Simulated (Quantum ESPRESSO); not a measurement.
# Angle-resolved view of the (100) face of fcc Ca (6-atom slab), part 5 of 6

Wanted: the bands by layer, the work function or ionisation potential, and valence spectra of the (100) face of fcc Ca (6-atom slab).

Quantum ESPRESSO 7.5; DFT, PBEsol, plane waves, ultrasoft GBRV pseudopotentials, scalar-relativistic.

So far, work function, upper face (eV): step 5 (planar potential and vacuum level) 2.79.

### Step 6. Projected DOS and spectra (continued)

Sums over each group's atoms; left-over states aren't shared out by site. Site centres, by row:

```csv
group,element,shell,occupied states,centre of occupied part (eV),centre up to the window's top (eV)
layer 1,Ca,4s,1.187,-1.795,-1.247
layer 1,Ca,3p,5.984,-23.47,-23.47
layer 1,Ca,3d,0.608,-1.067,0.7662
layer 2,Ca,4s,1.081,-2.126,-1.827
layer 2,Ca,3p,5.969,-22.77,-22.77
layer 2,Ca,3d,0.851,-1.101,0.4087
layer 3,Ca,4s,1.081,-2.076,-1.83
layer 3,Ca,3p,5.978,-22.93,-22.93
layer 3,Ca,3d,0.7878,-1.098,0.5199
other layers,Ca,4s,3.35,-1.992,-1.607
other layers,Ca,3p,17.93,-23.06,-23.06
other layers,Ca,3d,2.247,-1.091,0.5835
```

Recipe: projected DOS times atomic cross section and asymmetry factor (unpolarised light, 90° from the beam), occupied states only, Fermi edge at 20 K, a Lorentzian width of 0.1 eV growing by 0.03 eV per eV of binding energy, and a resolution of 0.1 eV. Each atom is damped by exp[−depth/(λ cos θ)], θ = 45° from the normal, λ from the universal curve. Curves are cut 10 eV under the photon energy, above any shell that the free atom's threshold puts out of reach, or at the lower edge of the window: 11.2 eV at 21.2 eV, 25.5 eV at 150 eV, 25.5 eV at 1486.7 eV, 25.5 eV at 2150 eV and 25.5 eV at 8047.8 eV. A star in tables and legends marks shells that hold the states left over by the projection (2.0 % of the filled ones), a stand-in for orbitals that the files don't project on. Matrix elements of the solid and inelastic losses aren't modelled, nor non-dipole terms, which matter above 3 keV.

How the area divides among the shells (%):

```csv
shell,21.2 eV,150 eV,1486.7 eV,2150 eV,8047.8 eV
Ca 4s,5.1,1.3,3.0,4.1,13.3
Ca 3p,0.0,93.5,96.6,95.6,86.6
Ca 3d,94.7,5.2,0.3,0.2,0.0
```

At the Fermi level the DOS is 8.06 states/eV a cell.

### Step 7. Bands by layer

The bands are solved at chosen points on the fixed potential, and their plane-wave coefficients give each state's share by layer.

bands.in

```
&control
  calculation = 'bands'
  prefix = 'pes'
  outdir = './tmp'
  pseudo_dir = './pp'
  verbosity = 'high'
/
&system
  ibrav = 0
  nat = 6
  ntyp = 1
  ecutwfc = 40.0
  ecutrho = 200.0
  occupations = 'smearing'
  nbnd = 45
  smearing = 'fd'
  degauss = 0.00367
/
&electrons
  conv_thr = 3.6e-08
  mixing_beta = 0.3
  electron_maxstep = 120
  mixing_mode = 'local-TF'
  diago_full_acc = .true.
/
ATOMIC_SPECIES
Ca 40.0780 ca_pbesol_v1.uspp.F.UPF
CELL_PARAMETERS angstrom
 3.951595350 0.000000000 0.000000000
 -3.951595350 3.951595350 0.000000000
 0.000000000 0.000000000 29.970997420
ATOMIC_POSITIONS crystal
Ca 1.000000000 1.000000000 0.721123490
Ca 1.000000000 0.500000000 0.634804750
Ca 1.000000000 1.000000000 0.546615060
Ca 1.000000000 0.500000000 0.453384940
Ca 1.000000000 1.000000000 0.365195250
Ca 1.000000000 0.500000000 0.278876510
K_POINTS crystal
37
 0.50000000 0.00000000 0.00000000 1
 0.45833333 0.00000000 0.00000000 1
 0.41666667 0.00000000 0.00000000 1
 0.37500000 0.00000000 0.00000000 1
 0.33333333 0.00000000 0.00000000 1
 0.29166667 0.00000000 0.00000000 1
 ! [... 29 more points ...]
 0.05555556 0.05555556 0.00000000 1
 0.02777778 0.02777778 0.00000000 1
```

Run with:

```sh
$ OMP_NUM_THREADS=1 mpirun -n 4 pw.x -nk 4 -in bands.in > bands.out
```

The log of the run:

```text
[banner, memory and clock lines left out]
Program PWSCF v.7.5 starts

          URL

     Atomic positions and unit cell read from directory:
     ./tmp/pes.save/

     Message from routine setup:
     using ibrav=0 with symmetry is DISCOURAGED, use correct ibrav instead

     G-vector sticks info

     bravais-lattice index     =            0
     lattice parameter (alat)  =       7.4674  a.u.
     unit-cell volume          =    3158.2225 (a.u.)^3
     number of atoms/cell      =            6
     number of atomic types    =            1
     number of electrons       =        60.00
     number of Kohn-Sham states=           45
     kinetic-energy cutoff     =      40.0000  Ry
     charge density cutoff     =     200.0000  Ry
     Exchange-correlation= SLA  PW   PSX  PSC
                           (   1   4  10   8   0   0   0)

     celldm(1)=   7.467433  celldm(2)=   0.000000  celldm(3)=   0.000000
     celldm(4)=   0.000000  celldm(5)=   0.000000  celldm(6)=   0.000000

     crystal axes: (cart. coord. in units of alat)
               a(1) = (   1.000000   0.000000   0.000000 )
               a(2) = (  -1.000000   1.000000   0.000000 )
               a(3) = (   0.000000   0.000000   7.584531 )

     reciprocal axes: (cart. coord. in units 2 pi/alat)
               b(1) = (  1.000000  1.000000 -0.000000 )
               b(2) = (  0.000000  1.000000  0.000000 )
               b(3) = (  0.000000 -0.000000  0.131847 )

     PseudoPot. # 1 for Ca read from file:
     ./pp/ca_pbesol_v1.uspp.F.UPF
     Pseudo is Ultrasoft + core correction, Zval = 10.0
     Generated by new atomic code, or converted to UPF format
     Using radial grid of  845 points,  6 beta functions with:
                l(1) =   0
                l(2) =   0
                l(3) =   1
                l(4) =   1
                l(5) =   2
                l(6) =   2
     Q(r) pseudized with  8 coefficients,  rinner =    1.500   1.500   1.500
                                                       1.500   1.500

     atomic species   valence    mass     pseudopotential
     Ca               10.00    40.07800     Ca( 1.00)

     16 Sym. Ops., with inversion, found ( 8 have fractional translation)

                                    s                        frac. trans.

      isym =  1     identity

 cryst.   s( 1) = (     1          0          0      )
                  (     0          1          0      )
                  (     0          0          1      )

 cart.    s( 1) = (  1.0000000  0.0000000  0.0000000 )
                  (  0.0000000  1.0000000  0.0000000 )
                  (  0.0000000  0.0000000  1.0000000 )

      isym =  2     180 deg rotation - cart. axis [0,0,1]

 cryst.   s( 2) = (    -1          0          0      )
                  (     0         -1          0      )
                  (     0          0          1      )

 cart.    s( 2) = ( -1.0000000  0.0000000  0.0000000 )
                  (  0.0000000 -1.0000000  0.0000000 )
                  (  0.0000000  0.0000000  1.0000000 )

      isym =  3     180 deg rotation - cart. axis [0,1,0]

 cryst.   s( 3) = (    -1          0          0      )    f =(  0.0000000 )
                  (     2          1          0      )       (  0.5000000 )
                  (     0          0         -1      )       ( -0.0000000 )

 cart.    s( 3) = ( -1.0000000  0.0000000  0.0000000 )    f =( -0.5000000 )
                  (  0.0000000  1.0000000  0.0000000 )       (  0.5000000 )
                  (  0.0000000  0.0000000 -1.0000000 )       ( -0.0000000 )

      isym =  4     180 deg rotation - cart. axis [1,0,0]

 cryst.   s( 4) = (     1          0          0      )    f =(  0.0000000 )
                  (    -2         -1          0      )       (  0.5000000 )
                  (     0          0         -1      )       ( -0.0000000 )

 cart.    s( 4) = (  1.0000000  0.0000000  0.0000000 )    f =( -0.5000000 )
                  (  0.0000000 -1.0000000  0.0000000 )       (  0.5000000 )
                  (  0.0000000  0.0000000 -1.0000000 )       ( -0.0000000 )

      isym =  5     180 deg rotation - cart. axis [1,1,0]

 cryst.   s( 5) = (     1          1          0      )    f =(  0.0000000 )
                  (     0         -1          0      )       (  0.5000000 )
                  (     0          0         -1      )       ( -0.0000000 )

 cart.    s( 5) = (  0.0000000  1.0000000  0.0000000 )    f =( -0.5000000 )
[...]
isym =  6     180 deg rotation - cart. axis [1,-1,0]

 cryst.   s( 6) = (    -1         -1          0      )    f =(  0.0000000 )
[...]
cart.    s( 6) = (  0.0000000 -1.0000000  0.0000000 )    f =( -0.5000000 )
[...]
isym =  7      90 deg rotation - cart. axis [0,0,-1]

 cryst.   s( 7) = (    -1         -1          0      )
                  (     2          1          0      )
                  (     0          0          1      )

 cart.    s( 7) = (  0.0000000  1.0000000  0.0000000 )
[...]
isym =  8      90 deg rotation - cart. axis [0,0,1]

 cryst.   s( 8) = (     1          1          0      )
[...]
cart.    s( 8) = (  0.0000000 -1.0000000  0.0000000 )
[...]
isym =  9     inversion

 cryst.   s( 9) = (    -1          0          0      )    f =(  0.0000000 )
[...]
number of k points=    37  Fermi-Dirac smearing, width (Ry)=  0.0037
                       cart. coord. in units 2pi/alat
        k(    1) = (   0.5000000   0.5000000   0.0000000), wk =   0.0540541
        k(    2) = (   0.4583333   0.4583333   0.0000000), wk =   0.0540541
        k(    3) = (   0.4166667   0.4166667   0.0000000), wk =   0.0540541
        k(    4) = (   0.3750000   0.3750000   0.0000000), wk =   0.0540541
        k(    5) = (   0.3333333   0.3333333   0.0000000), wk =   0.0540541
        k(    6) = (   0.2916667   0.2916667   0.0000000), wk =   0.0540541
        k(    7) = (   0.2500000   0.2500000   0.0000000), wk =   0.0540541
        k(    8) = (   0.2083333   0.2083333   0.0000000), wk =   0.0540541
        k(    9) = (   0.1666667   0.1666667   0.0000000), wk =   0.0540541
        k(   10) = (   0.1250000   0.1250000   0.0000000), wk =   0.0540541
[...]
cryst. coord.
[...]
k(   33) = (   0.1388889   0.1388889   0.0000000), wk =   0.0540541
        k(   34) = (   0.1111111   0.1111111   0.0000000), wk =   0.0540541
        k(   35) = (   0.0833333   0.0833333   0.0000000), wk =   0.0540541
        k(   36) = (   0.0555556   0.0555556   0.0000000), wk =   0.0540541
        k(   37) = (   0.0277778   0.0277778   0.0000000), wk =   0.0540541

     Dense  grid:   150803 G-vectors     FFT dimensions: (  36,  48, 256)

     Smooth grid:   107809 G-vectors     FFT dimensions: (  32,  48, 240)

     Dynamical RAM for                 wfc:       9.26 MB

     Dynamical RAM for     wfc (w. buffer):       9.26 MB

     Dynamical RAM for           str. fact:       2.30 MB

     Dynamical RAM for           local pot:       0.00 MB

     Dynamical RAM for          nlocal pot:      22.23 MB

     Dynamical RAM for                qrad:       1.14 MB

     Dynamical RAM for          rho,v,vnew:      17.03 MB

     Dynamical RAM for           G-vectors:       9.45 MB

     Dynamical RAM for          h,s,v(r/c):       0.37 MB

     Dynamical RAM for          <psi|beta>:       0.07 MB

     Dynamical RAM for                 psi:      18.53 MB

     Dynamical RAM for                hpsi:      18.53 MB

     Dynamical RAM for                spsi:      18.53 MB

     Dynamical RAM for      wfcinit/wfcrot:      18.58 MB

     Dynamical RAM for           addusdens:     112.18 MB

     The potential is recalculated from file :
     ./tmp/pes.save/charge-density

     negative rho (up, down):  2.160E-05 0.000E+00
     Starting wfcs are   60 randomized atomic wfcs

     Band Structure Calculation
     Davidson diagonalization with overlap

     Computing kpt #:     1  of    10 on this pool

     Computing kpt #:     2  of    10 on this pool

     Computing kpt #:     3  of    10 on this pool

     Computing kpt #:     4  of    10 on this pool

     Computing kpt #:     5  of    10 on this pool

     Computing kpt #:     6  of    10 on this pool

     Computing kpt #:     7  of    10 on this pool

     Computing kpt #:     8  of    10 on this pool

     Computing kpt #:     9  of    10 on this pool

     Computing kpt #:    10  of    10 on this pool

     ethr =  6.00E-11,  avg # of iterations = 84.4

     End of band structure calculation

          k = 0.5000 0.5000 0.0000 ( 13404 PWs)   bands (ev):

   -40.9309 -40.9309 -40.3838 -40.3838 -40.2150 -40.2150 -22.0229 -22.0229
   -21.9906 -21.9906 -21.9906 -21.9906 -21.5019 -21.5019 -21.4669 -21.4669
   -21.4412 -21.4412 -21.3120 -21.3120 -21.3112 -21.3112 -21.2884 -21.2884
     1.0688   1.0688   1.3018   1.3018   1.6206   1.6206   1.9896   1.9896
     1.9903   1.9903   2.0968   2.0968   2.1430   2.1430   2.2910   2.2910
     3.3640   3.3640   3.3645   3.3645   3.9004

          k = 0.4583 0.4583 0.0000 ( 13434 PWs)   bands (ev):

   -40.9311 -40.9311 -40.3840 -40.3839 -40.2151 -40.2151 -22.0232 -22.0232
   -21.9897 -21.9897 -21.9897 -21.9897 -21.5007 -21.5007 -21.4677 -21.4660
   -21.4420 -21.4400 -21.3110 -21.3109 -21.3103 -21.3102 -21.2884 -21.2883
     0.9383   1.1006   1.1711   1.3307   1.5245   1.6222   1.9946   2.0001
     2.0003   2.0259   2.0875   2.1138   2.1478   2.1693   2.2853   2.3487
     3.2578   3.2633   3.3530   3.3534   3.9490

          k = 0.4167 0.4167 0.0000 ( 13442 PWs)   bands (ev):

[...]
3.0646   3.0716   3.3247   3.3248   4.0090

          k = 0.3750 0.3750 0.0000 ( 13440 PWs)   bands (ev):

[...]
2.9424   2.9553   3.2906   3.2906   4.0098

          k = 0.3333 0.3333 0.0000 ( 13488 PWs)   bands (ev):

[...]
2.9876   3.0570   3.2641   3.2642   3.9458

          k = 0.2917 0.2917 0.0000 ( 13503 PWs)   bands (ev):

[...]
3.1640   3.2567   3.2570   3.2919   3.8374

          k = 0.2500 0.2500 0.0000 ( 13525 PWs)   bands (ev):

[...]
3.2764   3.2777   3.3905   3.5630   3.7425

          k = 0.2083 0.2083 0.0000 ( 13515 PWs)   bands (ev):

[...]
3.3267   3.3314   3.6013   3.7349   3.7409

          k = 0.1667 0.1667 0.0000 ( 13549 PWs)   bands (ev):

[...]
3.4181   3.4893   3.7144   3.7609   3.8257

          k = 0.1250 0.1250 0.0000 ( 13563 PWs)   bands (ev):

[...]
3.5285   3.6337   3.7825   3.7927   3.8520

[...]
k = 0.1389 0.2778 0.0000 ( 13503 PWs)   bands (ev):

[...]
3.3103   3.4369   3.6491   3.7369   3.7609

          k = 0.1111 0.2222 0.0000 ( 13529 PWs)   bands (ev):

[...]
3.4139   3.5452   3.7395   3.7648   3.8356

          k = 0.0833 0.1667 0.0000 ( 13560 PWs)   bands (ev):

[...]
3.5203   3.6534   3.7886   3.8036   3.8652

          k = 0.0556 0.1111 0.0000 ( 13560 PWs)   bands (ev):

[...]
3.6308   3.7612   3.7928   3.8011   3.9219

          k = 0.0278 0.0556 0.0000 ( 13557 PWs)   bands (ev):

   -40.9385 -40.9385 -40.3956 -40.3879 -40.2226 -40.2226 -22.0367 -22.0367
   -21.9349 -21.9349 -21.9333 -21.9333 -21.4898 -21.4415 -21.4352 -21.4297
   -21.4142 -21.4124 -21.2928 -21.2899 -21.2563 -21.2562 -21.2549 -21.2547
    -2.4011  -2.0754  -1.4674  -0.7186   0.1264   0.8098   1.9991   2.0326
     2.0571   2.1025   2.4394   2.8485   2.8568   3.3991   3.4397   3.7008
     3.7168   3.7613   3.7978   3.8697   3.8954

     XML data file, pseudopotentials, collected wavefunctions

                                        0.00s GPU  (     782 calls)
```

Run time: 2.9 min. Hardware: 4 MPI ranks of Arm Neoverse V1, shared host; 12 min of CPU time.

A(k,E), total over k along the path and E. Zero: Fermi level.

Values in eV⁻¹, 12 rows by 16 columns, each cell a mean:
```
4.2 4.2 5.9 5.8 5.6 5.7 6.4 6.6 5.2 4.0 5.0 6.0 5.8 5.6 5.7 6.4
6.3 7.7 6.6 4.7 4.4 4.9 4.1 4.2 6.3 7.5 6.2 5.6 4.7 4.4 4.9 4.1
7.9 5.5 3.2 2.8 2.9 3.6 4.1 4.1 4.9 5.5 4.7 3.9 2.8 2.9 3.6 4.1
3.4 2.4 1.7 1.5 1.4 1.8 2.9 3.0 2.9 3.0 4.0 1.8 1.5 1.4 1.8 2.9
0.5 1.9 1.5 1.3 1.3 1.4 3.0 3.7 2.3 2.1 2.0 1.5 1.3 1.3 1.4 3.0
0.2 0.8 1.7 1.4 1.3 1.6 1.3 0.7 0.9 0.4 0.6 1.8 1.4 1.3 1.6 1.3
0.1 0.2 1.3 1.7 1.7 1.6 0.3 0.2 0.2 0.1 0.2 1.2 1.8 1.7 1.6 0.3
0.1 0.1 0.2 1.2 1.4 0.4 0.1 0.1 0.1 0.1 0.1 0.2 1.1 1.4 0.4 0.1
0.0 0.1 0.1 0.2 0.2 0.1 0.1 0.1 0.1 0.1 0.1 0.1 0.2 0.2 0.1 0.1
0.0 0.0 0.1 0.1 0.1 0.1 0.0 0.0 0.0 0.0 0.0 0.0 0.1 0.1 0.1 0.0
0.0 0.0 0.0 0.0 0.0 0.0 0.0 0.0 0.0 0.0 0.0 0.0 0.0 0.0 0.0 0.0
0.0 0.0 0.0 0.0 0.0 0.0 0.0 0.0 0.0 0.0 0.0 0.0 0.0 0.0 0.0 0.0
```
Columns: k along the path (Å⁻¹) from 0 to 4.49 (not evenly spaced); rows upwards: E (eV) from -7.7 to 2.24.

A(k,E), top over k along the path and E. Zero: Fermi level.

Ten even steps from '0' (0.00 eV⁻¹) to '9' (2.11 eV⁻¹), each cell a mean:
```
964688756678998544455776567789
788864323345556888887643233455
235554333444444566665543334444
678877777754444567655577777544
654322333334444444444323333344
443211111122222323333211111222
122111111112223222332111111122
001111111112343211221111111123
001111111111222111011111111112
000111111111000000001111111110
000011111111000000000111111110
000001111110000000000011111100
000001111100000000000011111000
000000011000000000000000100000
000000000000000000000000000000
000000000000000000000000000000
000000000000000000000000000000
000000000000000000000000000000
000000000000000000000000000000
000000000000000000000000000000
000000000000000000000000000000
000000000000000000000000000000
```
Columns: k along the path (Å⁻¹) from 0 to 4.49 (not evenly spaced); rows upwards: E (eV) from -7.7 to 2.24.

(Continued in part 6 of 6.)

[Logs are printed without paths, hosts, clocks, repeated set-up lines and the standing remarks that a program may print on its own settings, such as how far it seeks lower states.]

[Hosts, paths, dates, database ids (printed as entryN), source tags and the programs' standing remarks are cut or masked in the printed files.]

[Maps of the electrostatic potential energy from the unnamed code leave out the sawtooth potential of an applied field or a dipole correction, so their vacuum need not be flat; work functions include it.]
